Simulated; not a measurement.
Computed results, one entry a study.

```json
{"subject": "CuI (Marshite, F-43m) at temperature and pressure", "lattice_ang": [[0.0, 3.0402, 3.0402], [3.0402, 0.0, 3.0402], [3.0402, 3.0402, 0.0]], "atoms": [["Cu", 0.25, 0.25, 0.25], ["I", 0.0, 0.0, 0.0]], "method": "DFT RPBE, scalar-relativistic, plane waves, PAW", "program": "unnamed code", "settings_of_one_run": "cutoff 487.2 eV, 8×8×8 k-mesh, fixed occupations, highest temperature 500 K, 4×4×4 q-mesh", "cost": "8 runs, 32 min in all on 4 threads of Intel Xeon Platinum 8375C at 2.90GHz (Ice Lake), shared host (the runs of this entry)", "notes": "The database entry behind the starting cell differs from later determinations by our own check (about 0.15 % long (mineral sample)). The program’s warnings: phonon interpolation lacks quadrupole term and thermal expansion settings.", "results": {"settings_of_these_figures": "RPBE, 487.2 eV, k 8×8×8, q 4×4×4, 2 GPa", "volume_expansion_coefficient_at_298_k": "63.93 1e-6/K", "c_p_at_298_k": "25.20 J/mol-atom/K", "entropy_at_298_k": "47.81 J/mol-atom/K", "isothermal_bulk_modulus_at_298_k": "35.47 GPa", "grueneisen_parameter_at_298_k": "1.598", "volume_at_298_k": "28.62 Å³/atom", "principal_linear_expansion_coefficients_at_298_k": "21.31, 21.31, 21.31 1e-6/K"}}
```

[Logs are printed without paths, hosts, clocks, repeated set-up lines and the standing remarks that a program may print on its own settings, such as how far it seeks lower states.]

[Hosts, paths, dates, database ids (printed as entryN), source tags and the programs' standing remarks are cut or masked in the printed files.]

[A step with changed settings may run another functional than the one named; its input shows which.]
